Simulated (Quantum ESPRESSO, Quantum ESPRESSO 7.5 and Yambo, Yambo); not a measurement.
# Quasiparticle gap of MoSeS (2H monolayer (Janus)) in Yambo

Aim: the G0W0 gap of MoSeS (2H monolayer (Janus)) on PBE, step by step.

Main program and level: Quantum ESPRESSO 7.5 and Yambo 5.3.0; PBE and many-body steps on it, plane waves.

**Experimental background.**

- Gap 1.755 eV: optical gap, A-exciton transition energy from PL; photoluminescence; 77 K; monolayer (exfoliated MoSe2 monolayer thermally sulfurized at 800 C) on SiO2/Si (“Lifetime of Excitons in Janus Monolayer MoSSe Prepared from Exfoliated MoSe2”, 2021, arxiv:2112.11211).

## (1) Starting point

The cell holds 3 atoms: 1 Mo, 1 S and 1 Se. Cell: a = 3.252 Å, b = 3.252 Å, c = 16.000 Å, α = 90.0°, β = 90.0°, γ = 120.0°. Vacuum lies along c.

The structure was relaxed with PBE. The runs that relaxed it are not among those shown.

## (2) Ground state

This step: Quantum ESPRESSO 7.5; DFT, PBE, plane waves, norm-conserving pseudopotentials.

The ground-state density comes first.

pw.in reads:

```
&control
  calculation = 'scf'
  prefix = 'x'
  outdir = 'o'
  pseudo_dir = 'pseudo'
/
&system
  ibrav = 0
  nat = 3
  ntyp = 3
  ecutwfc = 104.0
  nbnd = 27
  force_symmorphic = .true.
/
&electrons
  conv_thr = 1e-10
  electron_maxstep = 80
  mixing_beta = 0.5
/
ATOMIC_SPECIES
  Mo 95.95 Mo.upf
  S 32.06 S.upf
  Se 78.971 Se.upf
CELL_PARAMETERS angstrom
  3.2520934901 -0.0000000000 0.0000000000
  -1.6260467450 2.8163955779 0.0000000000
  0.0000000000 0.0000000000 16.0000000000
ATOMIC_POSITIONS crystal
  Mo 0.3333333333 0.6666666667 0.5036921171
  S 0.6666666667 0.3333333333 0.5991880255
  Se 0.6666666667 0.3333333333 0.3971198574
K_POINTS automatic
  12 12 1 0 0 0
```

Command:

```
OMP_NUM_THREADS=1 mpirun -n 8 pw.x -nk 8 -in pw.in > pw.out
```

The log of the run:

```text
Program PWSCF v.7.5 starts

     This program is part of the open-source Quantum ESPRESSO suite
     for quantum simulation of materials; please cite
         "P. Giannozzi et al., J. Phys.:Condens. Matter 21 395502 (2009);
         "P. Giannozzi et al., J. Phys.:Condens. Matter 29 465901 (2017);
         "P. Giannozzi et al., J. Chem. Phys. 152 154105 (2020);
     in publications or presentations arising from this work. More details at
     Message from routine setup:
     using ibrav=0 with symmetry is DISCOURAGED, use correct ibrav instead

     G-vector sticks info

     bravais-lattice index     =            0
     lattice parameter (alat)  =       6.1456  a.u.
     unit-cell volume          =     988.9476 (a.u.)^3
     number of atoms/cell      =            3
     number of atomic types    =            3
     number of electrons       =        44.00
     number of Kohn-Sham states=           27
     kinetic-energy cutoff     =     104.0000  Ry
     charge density cutoff     =     416.0000  Ry
     scf convergence threshold =      1.0E-10
     mixing beta               =       0.5000
     number of iterations used =            8  plain     mixing
     Exchange-correlation= PBE
                           (   1   4   3   4   0   0   0)

     celldm(1)=   6.145566  celldm(2)=   0.000000  celldm(3)=   0.000000
     celldm(4)=   0.000000  celldm(5)=   0.000000  celldm(6)=   0.000000

     crystal axes: (cart. coord. in units of alat)
               a(1) = (   1.000000  -0.000000   0.000000 )
               a(2) = (  -0.500000   0.866025   0.000000 )
               a(3) = (   0.000000   0.000000   4.919908 )

     reciprocal axes: (cart. coord. in units 2 pi/alat)
               b(1) = (  1.000000  0.577350 -0.000000 )
               b(2) = (  0.000000  1.154701 -0.000000 )
               b(3) = ( -0.000000 -0.000000  0.203256 )
     Pseudo is Norm-conserving + core correction, Zval = 14.0
     Generated using ONCVPSP code by D. R. Hamann
     Using radial grid of 1640 points,  6 beta functions with:
     Pseudo is Norm-conserving + core correction, Zval =  6.0
     Generated using ONCVPSP code by D. R. Hamann
     Using radial grid of 1146 points,  6 beta functions with:
     Pseudo is Norm-conserving + core correction, Zval = 24.0
     Generated using ONCVPSP code by D. R. Hamann
     Using radial grid of 1214 points,  6 beta functions with:
     Mo               14.00    95.95000     Mo( 1.00)
     S                 6.00    32.06000     S ( 1.00)
     Se               24.00    78.97100     Se( 1.00)

      6 Sym. Ops. (no inversion) found

   Cartesian axes

     site n.     atom                  positions (alat units)
         1        Mo     tau(   1) = (  -0.0000000   0.5773503   2.4781188  )
         2        S      tau(   2) = (   0.5000000   0.2886751   2.9479498  )
         3        Se     tau(   3) = (   0.5000000   0.2886751   1.9537931  )

     number of k points=    19
                       cart. coord. in units 2pi/alat
        k(    1) = (   0.0000000   0.0000000   0.0000000), wk =   0.0138889
        k(    2) = (   0.0000000   0.0962250   0.0000000), wk =   0.0833333
        k(    3) = (   0.0000000   0.1924501   0.0000000), wk =   0.0833333
        k(    4) = (   0.0000000   0.2886751   0.0000000), wk =   0.0833333
        k(    5) = (   0.0000000   0.3849002   0.0000000), wk =   0.0833333
        k(    6) = (   0.0000000   0.4811252   0.0000000), wk =   0.0833333
        k(    7) = (   0.0000000  -0.5773503   0.0000000), wk =   0.0416667
        k(    8) = (   0.0833333   0.1443376   0.0000000), wk =   0.0833333
        k(    9) = (   0.0833333   0.2405626   0.0000000), wk =   0.1666667
        k(   10) = (   0.0833333   0.3367877   0.0000000), wk =   0.1666667
     [... 7 further rows ...]
        k(   18) = (   0.2500000   0.5292377   0.0000000), wk =   0.1666667
        k(   19) = (   0.3333333   0.5773503   0.0000000), wk =   0.0277778

     Dense  grid:   141473 G-vectors     FFT dimensions: (  40,  40, 200)

     Initial potential from superposition of free atoms

     starting charge      43.9985, renormalised to      44.0000
     Starting wfcs are   27 randomized atomic wfcs

     per-process dynamical memory:   105.6 Mb

     Self-consistent Calculation

     iteration #  1     ecut=   104.00 Ry     beta= 0.50

     Threshold (ethr) on eigenvalues was too large:
     Diagonalizing with lowered threshold

     total energy              =    -839.16310611 Ry
     estimated scf accuracy    <       0.39899286 Ry

     iteration #  2     ecut=   104.00 Ry     beta= 0.50

     total energy              =    -839.07982090 Ry
     estimated scf accuracy    <       1.64911086 Ry

     iteration #  3     ecut=   104.00 Ry     beta= 0.50

     total energy              =    -839.32309508 Ry
     estimated scf accuracy    <       0.04635571 Ry

     iteration #  4     ecut=   104.00 Ry     beta= 0.50

     total energy              =    -839.32623986 Ry
     estimated scf accuracy    <       0.00281592 Ry

     iteration #  5     ecut=   104.00 Ry     beta= 0.50

     total energy              =    -839.32665899 Ry
     estimated scf accuracy    <       0.00276104 Ry

     iteration #  6     ecut=   104.00 Ry     beta= 0.50

     total energy              =    -839.32676777 Ry
     estimated scf accuracy    <       0.00053852 Ry

     iteration #  7     ecut=   104.00 Ry     beta= 0.50

     total energy              =    -839.32684093 Ry
     estimated scf accuracy    <       0.00000551 Ry

     iteration #  8     ecut=   104.00 Ry     beta= 0.50

     total energy              =    -839.32684257 Ry
     estimated scf accuracy    <       0.00000045 Ry

     iteration #  9     ecut=   104.00 Ry     beta= 0.50

     total energy              =    -839.32684267 Ry
     estimated scf accuracy    <       0.00000014 Ry

     iteration # 10     ecut=   104.00 Ry     beta= 0.50

     total energy              =    -839.32684270 Ry
     estimated scf accuracy    <       0.00000001 Ry

     iteration # 11     ecut=   104.00 Ry     beta= 0.50

     total energy              =    -839.32684270 Ry
     estimated scf accuracy    <          9.2E-10 Ry

     iteration # 12     ecut=   104.00 Ry     beta= 0.50

     End of self-consistent calculation

          k = 0.0000 0.0000 0.0000 ( 17583 PWs)   bands (ev):

  -206.5833-146.0844-146.0844-146.0279 -59.6954 -46.2792 -46.2792 -46.2296
   -46.2296 -46.2123 -33.8360 -33.6495 -33.6495 -13.0256 -11.7428  -4.2915
    -1.3015  -1.3015  -0.7310  -0.0412  -0.0412   1.1497   3.9510   3.9510
     4.2748   4.2748   5.7383

          k = 0.0000 0.0962 0.0000 ( 17629 PWs)   bands (ev):

  -206.5833-146.0844-146.0844-146.0279 -59.6935 -46.2792 -46.2789 -46.2298
   -46.2297 -46.2121 -33.8319 -33.6698 -33.6541 -12.9289 -11.6953  -4.1768
    -1.5634  -1.2257  -0.9553  -0.1733   0.0547   1.1126   3.7703   3.8995
     4.0382   4.2134   5.9125

          k = 0.0000 0.1925 0.0000 ( 17639 PWs)   bands (ev):

  -206.5833-146.0844-146.0844-146.0279 -59.6884 -46.2792 -46.2780 -46.2300
   -46.2298 -46.2116 -33.8206 -33.7250 -33.6668 -12.6526 -11.5604  -3.8782
    -2.1144  -1.4880  -1.0917  -0.3985   0.0265   0.9085   3.2739   3.7060
     3.7940   4.5061   6.3188

          k = 0.0000 0.2887 0.0000 ( 17659 PWs)   bands (ev):

     [... further k-points ...]

     highest occupied, lowest unoccupied level (ev):     1.1497    2.7094

!    total energy              =    -839.32684270 Ry
     estimated scf accuracy    <          2.8E-11 Ry

     The total energy is the sum of the following terms:
     one-electron contribution =   -2617.50513085 Ry
     hartree contribution      =    1277.51000458 Ry
     xc contribution           =     -84.68181250 Ry
     ewald contribution        =     585.35009608 Ry

     convergence has been achieved in  12 iterations

     XML data file, charge density, pseudopotentials, collected wavefunctions

=------------------------------------------------------------------------------=
   JOB DONE.
=------------------------------------------------------------------------------=
```

Elapsed: 18 s, on 8 MPI ranks of Intel Xeon 6975P-C (Granite Rapids), shared host; peak memory 1.4 GiB; 2.4 min of CPU time.

Numbers from this step:

- total energy: -11419.6235 eV
- gap: 1.560 eV
- k of the valence top: 0, 0, 0
- k of the conduction bottom: 0.3333, 0.3333, 0
- least direct gap: 1.566 eV

The gap is indirect, with the least direct gap 0.006 eV higher.

## (3) Bands along the symmetry lines

Levels along a band path, at the cheap level, show where the edges lie and whether the meshes to come will hold them.

pw.in reads:

```
&control
  calculation = 'bands'
  prefix = 'x'
  outdir = 'o'
  pseudo_dir = 'pseudo'
/
&system
  ibrav = 0
  nat = 3
  ntyp = 3
  ecutwfc = 104.0
  nbnd = 28
  force_symmorphic = .true.
/
&electrons
  conv_thr = 1e-9
  electron_maxstep = 80
  diago_full_acc = .true.
  diago_thr_init = 5e-6
/
ATOMIC_SPECIES
  Mo 95.95 Mo.upf
  S 32.06 S.upf
  Se 78.971 Se.upf
CELL_PARAMETERS angstrom
  3.2520934901 -0.0000000000 0.0000000000
  -1.6260467450 2.8163955779 0.0000000000
  0.0000000000 0.0000000000 16.0000000000
ATOMIC_POSITIONS crystal
  Mo 0.3333333333 0.6666666667 0.5036921171
  S 0.6666666667 0.3333333333 0.5991880255
  Se 0.6666666667 0.3333333333 0.3971198574
K_POINTS crystal
  25
  0.00000000 0.00000000 0.00000000 1
  0.06250000 0.00000000 0.00000000 1
  0.12500000 0.00000000 0.00000000 1
  0.18750000 0.00000000 0.00000000 1
  0.25000000 0.00000000 0.00000000 1
  0.31250000 0.00000000 0.00000000 1
  0.37500000 0.00000000 0.00000000 1
  0.43750000 0.00000000 0.00000000 1
  0.50000000 0.00000000 0.00000000 1
  0.47916667 0.04166667 0.00000000 1
  0.45833333 0.08333333 0.00000000 1
  0.43750000 0.12500000 0.00000000 1
  0.41666666 0.16666666 0.00000000 1
  0.39583333 0.20833333 0.00000000 1
  0.37500000 0.25000000 0.00000000 1
  0.35416666 0.29166666 0.00000000 1
  0.33333333 0.33333333 0.00000000 1
  0.29166666 0.29166666 0.00000000 1
  0.25000000 0.25000000 0.00000000 1
  0.20833333 0.20833333 0.00000000 1
  0.16666666 0.16666666 0.00000000 1
  0.12500000 0.12500000 0.00000000 1
  0.08333333 0.08333333 0.00000000 1
  0.04166667 0.04166667 0.00000000 1
  0.00000000 0.00000000 0.00000000 1
```

The log of the run:

```text
[banner, memory and clock lines left out]
Program PWSCF v.7.5 starts

     Atomic positions and unit cell read from directory:
     o/x.save/

     Message from routine setup:
     using ibrav=0 with symmetry is DISCOURAGED, use correct ibrav instead

     G-vector sticks info

     bravais-lattice index     =            0
     lattice parameter (alat)  =       6.1456  a.u.
     unit-cell volume          =     988.9476 (a.u.)^3
     number of atoms/cell      =            3
     number of atomic types    =            3
     number of electrons       =        44.00
     number of Kohn-Sham states=           28
     kinetic-energy cutoff     =     104.0000  Ry
     charge density cutoff     =     416.0000  Ry
     Exchange-correlation= PBE
                           (   1   4   3   4   0   0   0)

     celldm(1)=   6.145566  celldm(2)=   0.000000  celldm(3)=   0.000000
     celldm(4)=   0.000000  celldm(5)=   0.000000  celldm(6)=   0.000000

     crystal axes: (cart. coord. in units of alat)
               a(1) = (   1.000000  -0.000000   0.000000 )
               a(2) = (  -0.500000   0.866025   0.000000 )
               a(3) = (   0.000000   0.000000   4.919908 )

     reciprocal axes: (cart. coord. in units 2 pi/alat)
               b(1) = (  1.000000  0.577350 -0.000000 )
               b(2) = (  0.000000  1.154701 -0.000000 )
               b(3) = ( -0.000000 -0.000000  0.203256 )
     Pseudo is Norm-conserving + core correction, Zval = 14.0
     Generated using ONCVPSP code by D. R. Hamann
     Using radial grid of 1640 points,  6 beta functions with:
     Pseudo is Norm-conserving + core correction, Zval =  6.0
     Generated using ONCVPSP code by D. R. Hamann
     Using radial grid of 1146 points,  6 beta functions with:
     Pseudo is Norm-conserving + core correction, Zval = 24.0
     Generated using ONCVPSP code by D. R. Hamann
     Using radial grid of 1214 points,  6 beta functions with:
     Mo               14.00    95.95000     Mo( 1.00)
     S                 6.00    32.06000     S ( 1.00)
     Se               24.00    78.97100     Se( 1.00)

      6 Sym. Ops. (no inversion) found

   Cartesian axes

     site n.     atom                  positions (alat units)
         1        Mo     tau(   1) = (  -0.0000000   0.5773503   2.4781188  )
         2        S      tau(   2) = (   0.5000000   0.2886751   2.9479498  )
         3        Se     tau(   3) = (   0.5000000   0.2886751   1.9537931  )

     number of k points=    25
                       cart. coord. in units 2pi/alat
        k(    1) = (   0.0000000   0.0000000   0.0000000), wk =   0.0800000
        k(    2) = (   0.0625000   0.0360844   0.0000000), wk =   0.0800000
        k(    3) = (   0.1250000   0.0721688   0.0000000), wk =   0.0800000
[...]
[... 13 further rows ...]
        k(   24) = (   0.0416667   0.0721688   0.0000000), wk =   0.0800000
        k(   25) = (   0.0000000   0.0000000   0.0000000), wk =   0.0800000

     Dense  grid:   141473 G-vectors     FFT dimensions: (  40,  40, 200)

     The potential is recalculated from file :
     o/x.save/charge-density

     Starting wfcs are   27 randomized atomic wfcs +    1 random wfcs

     Band Structure Calculation

     End of band structure calculation

          k = 0.0000 0.0000 0.0000 ( 17583 PWs)   bands (ev):

  -206.5832-146.0844-146.0844-146.0278 -59.6953 -46.2792 -46.2792 -46.2296
   -46.2296 -46.2122 -33.8360 -33.6494 -33.6494 -13.0256 -11.7428  -4.2915
    -1.3014  -1.3014  -0.7309  -0.0411  -0.0411   1.1497   3.9510   3.9510
     4.2748   4.2748   5.7383   6.5017

          k = 0.0625 0.0361 0.0000 ( 17625 PWs)   bands (ev):

  -206.5832-146.0844-146.0844-146.0278 -59.6942 -46.2792 -46.2790 -46.2297
   -46.2296 -46.2121 -33.8336 -33.6610 -33.6520 -12.9709 -11.7159  -4.2262
[...]
4.0360   4.2221   5.8426   6.5786

          k = 0.1250 0.0722 0.0000 ( 17645 PWs)   bands (ev):

  -206.5832-146.0844-146.0844-146.0278 -59.6912 -46.2792 -46.2785 -46.2298
[...]
3.9512   4.3246   6.0905   6.8010

[...]
k = 0.0417 0.0722 0.0000 ( 17632 PWs)   bands (ev):

  -206.5832-146.0844-146.0844-146.0278 -59.6939 -46.2792 -46.2789 -46.2297
[...]
4.0450   4.2109   5.8736   6.6038

          k = 0.0000 0.0000 0.0000 ( 17583 PWs)   bands (ev):

  -206.5832-146.0844-146.0844-146.0278 -59.6953 -46.2792 -46.2792 -46.2296
   -46.2296 -46.2122 -33.8360 -33.6494 -33.6494 -13.0256 -11.7428  -4.2915
    -1.3014  -1.3014  -0.7309  -0.0411  -0.0411   1.1497   3.9510   3.9510
     4.2748   4.2748   5.7383   6.5017

     XML data file, pseudopotentials, collected wavefunctions
```

Elapsed: 6.5 s, on 8 MPI ranks; peak memory 1.1 GiB; 51 s of CPU time.

This step gave:

| Property | Result |
| --- | --- |
| gap | 1.560 eV |
| k of the valence top | 0, 0, 0 |
| k of the conduction bottom | 0.3333, 0.3333, 0 |
| least direct gap | 1.566 eV |

The gap is 1.560 eV, as in the run before at this level.

The electronic bands at the labelled points (eV, zero at the top of the highest filled band):

| point | band 19 | band 20 | band 21 | band 22 | band 23 | band 24 | band 25 | band 26 |
| --- | --- | --- | --- | --- | --- | --- | --- | --- |
| Γ | -1.88 | -1.19 | -1.19 | 0.00 | 2.80 | 2.80 | 3.13 | 3.13 |
| halfway | -2.38 | -1.44 | -1.40 | -0.64 | 1.93 | 2.33 | 2.81 | 3.72 |
| M | -2.95 | -1.86 | -0.76 | -0.61 | 2.07 | 2.49 | 3.68 | 4.16 |
| halfway | -3.03 | -2.28 | -1.86 | -0.24 | 1.96 | 2.78 | 3.32 | 4.14 |
| K | -3.45 | -2.87 | -2.09 | -0.01 | 1.56 | 2.84 | 3.30 | 4.59 |
| halfway | -3.01 | -1.78 | -1.15 | -0.59 | 1.73 | 2.30 | 2.61 | 4.00 |
| Γ | -1.88 | -1.19 | -1.19 | 0.00 | 2.80 | 2.80 | 3.13 | 3.13 |

(Part 1 of 3 ends here.)

[Paths, hosts, dates, memory and timing lines, banners, echoed tables and standing remarks are left out of the program output.]

[Logs are printed without paths, hosts, clocks, repeated set-up lines and the standing remarks that a program may print on its own settings, such as how far it seeks lower states.]

[Runs of the session that timed out or met a known fault of the program may be left out.]

[Hosts, paths, dates, database ids (printed as entryN), source tags and the programs' standing remarks are cut or masked in the printed files.]
